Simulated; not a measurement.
# Be3N2 (P6_3/mmc): Rh_Be, q = 0, part 2 of 2

Wanted: the geometry of Rh_Be at charge 0 in Be3N2 (P6_3/mmc), and the states that it brings. We take a cell of 120 host atoms with 1 Be taken out and 1 Rh put in.

Plane-wave PAW DFT, PBEsol and r2SCAN; relaxation and single points of a defect supercell.

So far: Starting point; Relaxation, PBEsol.

## 2. Relaxation, PBEsol (continued)

Level of this step: plane-wave PAW DFT, PBEsol; relaxation of all atoms of a defect supercell.

Step by step:

| step | energy less that of the first step (eV) | largest force component (eV/Å) |
| --- | --- | --- |
| 1 | 0.0000 | 14.0716 |
| 2 | -6.3446 | 4.6010 |
| 3 | -8.0963 | 0.1216 |
| 4 | -8.1061 | 0.0620 |
| 5 | -8.1083 | 0.0203 |
| 6 | -8.1085 | 0.0068 |

The atoms that moved most (Å, from the sites as typed, ahead of the random displacement, the mean shift of all atoms taken out):

| atom | dx | dy | dz | length |
| --- | --- | --- | --- | --- |
| N118 | -0.293 | 0.167 | 0.002 | 0.337 |
| N119 | 0.292 | 0.167 | 0.001 | 0.337 |
| N30 | 0.000 | -0.333 | 0.000 | 0.333 |
| Be48 | -0.110 | -0.007 | -0.029 | 0.114 |
| Be97 | -0.098 | 0.051 | -0.012 | 0.111 |
| Be77 | 0.110 | -0.006 | 0.019 | 0.111 |
| Be18 | 0.059 | -0.090 | -0.019 | 0.110 |
| Be17 | -0.059 | -0.090 | 0.014 | 0.109 |

The largest force component ends at 0.0068 eV/Å, within the tolerance of 0.02 eV/Å. The energy fell by 8.11 eV, counted from the randomly displaced start.

Neighbours of Rh106 at the end:

| atom | distance (Å) |
| --- | --- |
| N118 | 1.973 |
| N119 | 1.973 |
| N30 | 1.974 |
| Be98 | 2.403 |
| Be94 | 2.403 |
| Be97 | 2.405 |
| Be9 | 2.406 |
| Be95 | 2.406 |
| Be6 | 2.409 |

## 3. Single point on the relaxed structure

Defect states can disperse in a cell of this size, so the energy is taken again at a 2×2×2 shifted mesh, on the relaxed structure. This run also reports how far each state near the gap is spread, and the spin density at the nuclei.

The sampling is now a 2×2×2 shifted mesh.

The input, q0_M3.point/input.yaml:

```yaml
crystal:
  checkpoint: "../q0_M3.relax.run"
  host: checkpoint
basis:
  ecutwfc: 420
  xc_grid: 2
hamiltonian:
  xc: pbesol
kpoints:
  mp_grid: { grid: [2, 2, 2], shift: [0.5, 0.5, 0.5] }
magnetization:
  spin_polarized: true
  initial_magnetization: 3
  spin_locking: { lock_magnetization: hard }
scf:
  occupations: { method: fermi_dirac, width: 0.01 }
  max_iter: 80
output:
  forces: true
  eigenvalues: true
  charged_corrections:
    epsilon: [4.54, 4.54, 5.47]
    static_epsilon: [11.71, 11.71, 32.82]
    defect_position: [0.5, 0.5, 0.75]
  eigenstates: { localisation: true }
  populations: true
  efg: {}
checkpoint:
  read: "../q0_M3.relax.run"
  write: "../q0_M3.point.run"
  compress: false
  write_wavefunctions: false
  write_every: 100000
```

On the command line:

```bash
dft run input.yaml --threads 8 --pin off --max-ram 22609MiB --backend cpu --events-out ev --progress --plain --runs-dir out
```

Numbers of over 12 decimals in the logs are rounded to 6 here.

What it wrote:

```text
[...]
crystal.checkpoint: the structure is that of <dir>, a `relax` run, at its step 6: its result, under pbesol at a charge of 0 e; 120 atoms read, 1 with a starting moment; crystal.structure_sha256 for this input is
Rh: output.efg is read without spin–orbit coupling, which moves field gradients at and beside such atoms by some per cent and up to a factor of two; PAW files take it under magnetization.noncollinear and magnetization.spin_orbit
[...]
Crystal: 120 atoms, lattice volume = 812.349 Å³
Basis set: ecut = 420 eV, 15933 PW (Γ), exchange–correlation on 144×144×144 points (8 copies of the dense FFT grid, shifted against one another)
Bands: 321, of which v1, the nominal top of the filled ones, is band 200 counted from 1 (199 counted from 0)
Symmetry: 1 space group operations
[...]
k-points: 4 of 8 (time reversal used)
[...]
Starting moments: Σ|m| = 3 μB on 1 of 120 sites; this step starts from the density that it was given
[...]
iter 1 solved again at ethr=1.74e-7 eV; its pass at ethr=3.10e-3 eV (dr2=6.96e-4 eV) is discarded
[...]
SCF iter   6: F=-31047.075974 eV  HF=-31047.075974 eV  |F-HF|=1.16e-8  |Δ(HF+E_count)|=   3.19e-9  Δρ=9.03e-7 (↑9.03e-7 ↓7.95e-7)  dr2=1.79e-8  dr2_m=6.05e-10  M=3.000 μB ∫|m|=3.064 μB  ethr=2.51e-11  ⟨swp⟩=14.6  Hψ=13589  notcnv=0
SCF 1 converged in 6 iterations: F = -31047.075974 eV  dr2 = 1.79e-8
[...]
SCF converged after 6 iterations
Stability checked in part: among states of this total moment the steps that led to this state did not find it unstable. No probe was made; neither looks for a lower state of another moment (fixed_total_moment; see scf.lower_state_search)
Magnetization: 3.0000 μB (201.0000 up, 198.0000 down)
Absolute magnetization: 3.0648 μB (∫|ρ↑−ρ↓|, with the PAW one-centre terms)
[...]
Per-site moments (μB) at R_I (Å): [(-4.971801430103886e-5, 0.685548), (1.4597208354896574e-5, 0.683705), (-4.6230891736536056e-5, 0.685516), [... 117 left out ...]
Free energy (F): -31047.075974 eV
[...]
Internal energy: -31047.075974 eV  (E = F + TS)
E sigma→0 (E₀):  -31047.075974 eV
Fermi energy:    10.212333 (↑ 11.030395, ↓ 9.636813) eV
[...]
--- Forces (eV/Å), atoms counted from 1 ---
  atom   1  Be    -0.00019427    -0.00451190     0.00277488
  atom   2  Be    -0.00134253    -0.00340727     0.00203628
  [... 3 atoms left out ...]
  atom   6  Be     0.00016757     0.00932811     0.00669503
  [... 2 atoms left out ...]
  atom   9  Be     0.00005967     0.00548188    -0.00656025
  [... 20 atoms left out ...]
  atom  30  N     -0.00121569     0.01049666     0.00164733
  [... 63 atoms left out ...]
  atom  94  Be     0.00103329    -0.00031012     0.00033754
  atom  95  Be    -0.00360942    -0.00070758     0.00171805
  [... 1 atom left out ...]
  atom  97  Be     0.00370683     0.00241868     0.00484473
  atom  98  Be    -0.00061141     0.00473539     0.00428664
  [... 7 atoms left out ...]
  atom 106  Rh     0.00265195    -0.02439667    -0.00465521
  [... 11 atoms left out ...]
  atom 118  N      0.02269887    -0.00302872    -0.01082445
  atom 119  N     -0.02243599    -0.00334678    -0.00498499
  [... 1 atom left out ...]
  max |Σ_I F_I| component: 5.91e-5 eV/Å
--- PAW observables at the nuclei: V_zz in 10²¹ V/m², potentials from the cell's mean, atoms counted from 1 ---
  [... 10 lines on atoms farther from the defect left out ...]
  atom   6  Be V_zz =    -0.310202   η = 0.7453   by run symmetry: allowed
            electrostatic potential = -244.026799 V   contact ρ = 235.629628 e/Å³   contact ρ_s (e/Å³): all electrons +0.000697, valence +0.001925
  [... 4 lines on atoms farther from the defect left out ...]
  atom   9  Be V_zz =    -0.311146   η = 0.7499   by run symmetry: allowed
[...]
atom  30  N  V_zz =    +2.035223   η = 0.8994   by run symmetry: allowed
[...]
atom  94  Be V_zz =    -0.303855   η = 0.7536   by run symmetry: allowed
[...]
atom  95  Be V_zz =    -0.310781   η = 0.7557   by run symmetry: allowed
[...]
atom  97  Be V_zz =    -0.317653   η = 0.7599   by run symmetry: allowed
[...]
atom  98  Be V_zz =    -0.310069   η = 0.7479   by run symmetry: allowed
[...]
atom 106  Rh V_zz =    +7.556478   η = 0.0253   by run symmetry: allowed
[...]
atom 118  N  V_zz =    +2.052454   η = 0.8976   by run symmetry: allowed
[...]
atom 119  N  V_zz =    +2.049485   η = 0.9004   by run symmetry: allowed
[...]
--- Band table (eV; the first three rows and the last of 8) ---
[...]
[... further k-points left out ...]
--- Löwdin populations: 120 sites ---
  site symbol       q [e]    m [muB]
     0     Be      0.5195    -0.0000
     1     Be      0.5208     0.0001
  [... 3 atoms left out ...]
     5     Be      0.5148     0.0028
  [... 2 atoms left out ...]
     8     Be      0.5148     0.0028
  [... 20 atoms left out ...]
    29      N      6.6534     0.2657
  [... 63 atoms left out ...]
    93     Be      0.5149     0.0029
    94     Be      0.5148     0.0028
  [... 1 atom left out ...]
    96     Be      0.5147     0.0028
    97     Be      0.5148     0.0028
  [... 7 atoms left out ...]
   105     Rh     16.6098     1.5744
  [... 11 atoms left out ...]
   117      N      6.6535     0.2647
   118      N      6.6535     0.2648
  [... 1 atom left out ...]
  spilling = 0.046883 (of n_electrons = 399.000000)
```

Run time: 2.7 min. Hardware: 8 threads of Arm Neoverse V2, shared host; peak memory 8.9 GiB; 17 min of CPU time.

Reading the cycles: dr2 is the Hartree energy of the density residual (eV), the measure of convergence; HF is the Harris–Foulkes estimate of the energy, which meets the free energy F at convergence.

Under PBEsol at a 2×2×2 shifted mesh the largest force component on this structure is 0.02 eV/Å.

States next to the filling edge at the first k-point, on the run's own zero (eigenstates.tsv). The participation number counts the atoms that a state is spread over, of 120; bands count from 0.

| spin | band | energy (eV) | occupation | participation | largest share on | share |
| --- | --- | --- | --- | --- | --- | --- |
| down | 192 | 7.658 | 1.00 | 55.0 | N25 | 0.05 |
| down | 193 | 7.660 | 1.00 | 52.6 | N115 | 0.05 |
| down | 194 | 7.781 | 1.00 | 48.9 | N120 | 0.06 |
| down | 195 | 7.960 | 1.00 | 57.5 | N85 | 0.04 |
| down | 196 | 8.713 | 1.00 | 3.4 | Rh106 | 0.53 |
| down | 197 | 8.719 | 1.00 | 3.4 | Rh106 | 0.52 |
| down | 198 | 10.554 | 0.00 | 3.7 | Rh106 | 0.49 |
| down | 199 | 10.751 | 0.00 | 3.7 | Rh106 | 0.49 |
| down | 200 | 10.763 | 0.00 | 3.8 | Rh106 | 0.49 |
| down | 201 | 12.608 | 0.00 | 107.7 | Be16 | 0.02 |
| down | 202 | 12.652 | 0.00 | 84.1 | Be107 | 0.02 |
| up | 195 | 7.928 | 1.00 | 53.7 | N85 | 0.04 |
| up | 196 | 8.255 | 1.00 | 4.3 | Rh106 | 0.46 |
| up | 197 | 8.269 | 1.00 | 4.7 | Rh106 | 0.44 |
| up | 198 | 9.635 | 1.00 | 4.5 | Rh106 | 0.42 |
| up | 199 | 9.859 | 1.00 | 4.5 | Rh106 | 0.43 |
| up | 200 | 9.873 | 1.00 | 4.5 | Rh106 | 0.43 |
| up | 201 | 12.582 | 0.00 | 109.2 | Be16 | 0.02 |
| up | 202 | 12.641 | 0.00 | 84.2 | Be107 | 0.02 |
| up | 203 | 12.772 | 0.00 | 92.4 | Be13 | 0.02 |
| up | 204 | 13.219 | 0.00 | 73.5 | Be77 | 0.04 |
| up | 205 | 13.244 | 0.00 | 95.8 | Be76 | 0.03 |

Under PBEsol at the first k-point of a 2×2×2 shifted mesh, the highest filled state is spin up, spread over 4 of 120 atoms, and the lowest empty one, 0.68 eV above it, is spin down, spread over 4 of 120 atoms.

Löwdin populations of the atoms near the centre, and their excess over far atoms of the same element, which can also hold differences between inequivalent host sites (the log counts sites from 0):

| atom | distance from the centre (Å) | electrons | excess |
| --- | --- | --- | --- |
| Rh106 | 0.01 | 16.610 | - |
| N118 | 1.97 | 6.653 | -0.180 |
| N30 | 1.97 | 6.653 | -0.180 |
| N119 | 1.98 | 6.653 | -0.180 |
| Be94 | 2.40 | 0.515 | -0.004 |
| Be6 | 2.40 | 0.515 | -0.004 |
| Be95 | 2.41 | 0.515 | -0.004 |
| Be97 | 2.41 | 0.515 | -0.004 |

The largest moments in the atoms' spheres: Rh106 1.21, N30 0.13, N119 0.13, N118 0.13, N109 0.12, N112 0.12 μB.

Isotropic hyperfine couplings from the contact spin densities (Fermi contact term with core polarisation, no dipolar part), the largest:

| atom | isotope | distance from the centre (Å) | contact spin density (e/Å³) | A (MHz) |
| --- | --- | --- | --- | --- |
| Rh106 | 103Rh | 0.01 | 3.40 | -23.7 |
| N112 | 14N | 2.48 | 0.904 | 14.4 |
| N109 | 14N | 2.49 | 0.900 | 14.4 |
| Be77 | 9Be | 2.95 | 0.0618 | -1.9 |
| Be17 | 9Be | 2.94 | 0.0618 | -1.9 |
| Be18 | 9Be | 2.95 | 0.0618 | -1.9 |
| Be48 | 9Be | 2.94 | 0.0617 | -1.9 |
| Be107 | 9Be | 2.94 | 0.0616 | -1.9 |
| Be108 | 9Be | 2.95 | 0.0616 | -1.9 |
| N120 | 14N | 3.26 | 0.0853 | 1.4 |

## 4. Levels and charges at this geometry, r2SCAN

r2SCAN on the same structure is run to see how far the result rests on the functional, though not on the errors that semilocal functionals share; the sampling changes too, to one point at (¼, ¼, ¼), so differences hold both changes. This run also reports how far each state near the gap is spread, and the spin density at the nuclei.

The sampling is now one point at (¼, ¼, ¼).

q0_M3.r2scan/input.yaml, as its differences from q0_M3.point/input.yaml of step 3:

```diff
@@ -4,8 +4,8 @@
 basis:
-  ecutwfc: 420
+  ecutwfc: 500
   xc_grid: 2
 hamiltonian:
-  xc: pbesol
+  xc: r2scan
 kpoints:
-  mp_grid: { grid: [2, 2, 2], shift: [0.5, 0.5, 0.5] }
+  mp_grid: { grid: [1, 1, 1], shift: [0.25, 0.25, 0.25] }
 magnetization:
@@ -28,4 +28,3 @@
 checkpoint:
-  read: "../q0_M3.relax.run"
-  write: "../q0_M3.point.run"
+  write: "../q0_M3.r2scan.run"
   compress: false
```

What it wrote:

```text
[...]
Warning: This run holds its total moment fixed (magnetization.spin_locking.lock_magnetization: hard) and mixes its density by anderson or broyden (scf.mixing.algorithm, typed or taken by auto). [...]
[...]
Crystal: 120 atoms, lattice volume = 812.349 Å³
Basis set: ecut = 500 eV, 20549 PW (Γ), exchange–correlation on 144×144×144 points (8 copies of the dense FFT grid, shifted against one another)
Bands: 321, of which v1, the nominal top of the filled ones, is band 200 counted from 1 (199 counted from 0)
Symmetry: 1 space group operations
[...]
k-points: 1
[...]
Starting moments: Σ|m| = 3 μB on 1 of 120 sites
[...]
atom 118  N  V_zz =    -1.854282   η = 0.8894   by run symmetry: allowed
[...]
atom 119  N  V_zz =    -1.854360   η = 0.8865   by run symmetry: allowed
[...]
--- Band table (eV) ---
[...]
--- Löwdin populations: 120 sites ---
  site symbol       q [e]    m [muB]
     0     Be      0.5033    -0.0000
     1     Be      0.5046     0.0000
  [... 3 atoms left out ...]
     5     Be      0.4988     0.0009
  [... 2 atoms left out ...]
     8     Be      0.4989     0.0009
  [... 20 atoms left out ...]
    29      N      6.7138     0.2595
  [... 63 atoms left out ...]
    93     Be      0.4992     0.0011
    94     Be      0.4991     0.0011
  [... 1 atom left out ...]
    96     Be      0.4989     0.0011
    97     Be      0.4991     0.0011
  [... 7 atoms left out ...]
   105     Rh     16.5398     1.7060
  [... 11 atoms left out ...]
   117      N      6.7143     0.2574
   118      N      6.7143     0.2575
  [... 1 atom left out ...]
  spilling = 0.043563 (of n_electrons = 399.000000)
[key lines of the parts left out:]
SCF converged after 14 iterations
Magnetization: 3.0000 μB (201.0000 up, 198.0000 down)
Free energy (F): -31647.579921 eV
Fermi energy:    10.451062 (↑ 11.485810, ↓ 9.902478) eV
```

Elapsed: 82 s, on 8 threads; peak memory 3.8 GiB.

Under r2SCAN at one point at (¼, ¼, ¼) the largest force component on this structure is 0.18 eV/Å, so it isn't at rest in these settings.

Under r2SCAN at one point at (¼, ¼, ¼), the highest filled state is spin up, spread over 5 of 120 atoms, and the lowest empty one, 1.42 eV above it, is spin down, spread over 3 of 120 atoms.

The largest moments in the atoms' spheres: Rh106 1.34, N30 0.13, N119 0.13, N118 0.13, N109 0.12, N112 0.12 μB.

Isotropic hyperfine couplings from the contact spin densities (Fermi contact term with core polarisation, no dipolar part), the largest:

| atom | isotope | distance from the centre (Å) | contact spin density (e/Å³) | A (MHz) |
| --- | --- | --- | --- | --- |
| N109 | 14N | 2.49 | 0.988 | 15.8 |
| N112 | 14N | 2.48 | 0.981 | 15.7 |
| Rh106 | 103Rh | 0.01 | 0.562 | -3.9 |
| N30 | 14N | 1.97 | 0.242 | 3.9 |
| N119 | 14N | 1.98 | 0.237 | 3.8 |

From the caveats of place-levels on the PBEsol run of this state at a 2×2×2 shifted mesh, each cut to its opening words:

- charge 0 (3 μB): its displacements don't fall off away from the defect: farther atoms stand 0.013 Å off the host's places

## 5. Outcome

- charge: 0
- total moment: 3.00 μB, locked in the input
- energy over the lowest state of this charge, uncorrected: 0.07 eV
- energy gained in the first finished relaxation of this state as set up: 8.11 eV, from the randomly displaced start
- largest displacement from the ideal sites (PBEsol): 0.34 Å
- neighbours of Rh106 (PBEsol): N 1.97, N 1.97, N 1.97, Be 2.40, Be 2.40, Be 2.40, Be 2.41, Be 2.41, Be 2.41 Å
- move of Rh106 off its site: 0.00 Å
- highest filled state at the first k-point (PBEsol, 2×2×2 shifted mesh): spin up, spread over 4 of 120 atoms
- lowest empty state at the first k-point (PBEsol, 2×2×2 shifted mesh): 0.68 eV above it, spin down, spread over 4 of 120 atoms
- largest moment in an atom's sphere (PBEsol, 2×2×2 shifted mesh): 1.21 μB on Rh106
- largest contact hyperfine coupling (PBEsol, 2×2×2 shifted mesh): -24 MHz (103Rh, Rh106)
- highest filled state at the first k-point (r2SCAN, one point at (¼, ¼, ¼)): spin up, spread over 5 of 120 atoms
- lowest empty state at the first k-point (r2SCAN, one point at (¼, ¼, ¼)): 1.42 eV above it, spin down, spread over 3 of 120 atoms
- largest moment in an atom's sphere (r2SCAN, one point at (¼, ¼, ¼)): 1.34 μB on Rh106

**Reading.** At charge 0 the cell relaxes by 8.11 eV from its start (a figure that depends in part on that start) in its first finished relaxation; after the last one (PBEsol) atoms stand up to 0.34 Å from the ideal sites; at the first k-point (PBEsol, 2×2×2 shifted mesh) the highest filled state is spread over 4 of 120 atoms and the lowest empty one lies 0.68 eV above it. place-levels (PBEsol) holds charge 0 at 1 μB (lowest) and 3 μB (0.07 eV over the lowest), and puts (+1/0) at 1.46 eV and (0/−1) at 1.87 eV above the valence top, with a gap of 3.25 eV. Another run of this charge, with another spin or start, lies 0.07 eV lower under PBEsol at a 2×2×2 shifted mesh, a margin that sampling or further relaxation can turn. The energy fell by 8.109 eV from the randomly displaced start; against the sites as typed, N118 ends farthest off, by 0.34 Å, once the mean shift is taken out. What this leaves open (PBEsol results): PBEsol makes the gap too small and tends to spread out bound carriers; spin–orbit coupling, which can matter with heavy atoms, is left out.

[Logs are printed without paths, hosts, clocks, repeated set-up lines and the standing remarks that a program may print on its own settings, such as how far it seeks lower states.]

[Hosts, paths, dates, database ids (printed as entryN), source tags and the programs' standing remarks are cut or masked in the printed files.]

[A defect's name tells the site on which it was built; relaxed atoms can leave that site.]

[For some hosts the program warned that the k-mesh of the response run may be too coarse for force constants and the static dielectric constant; such warnings are not shown here.]
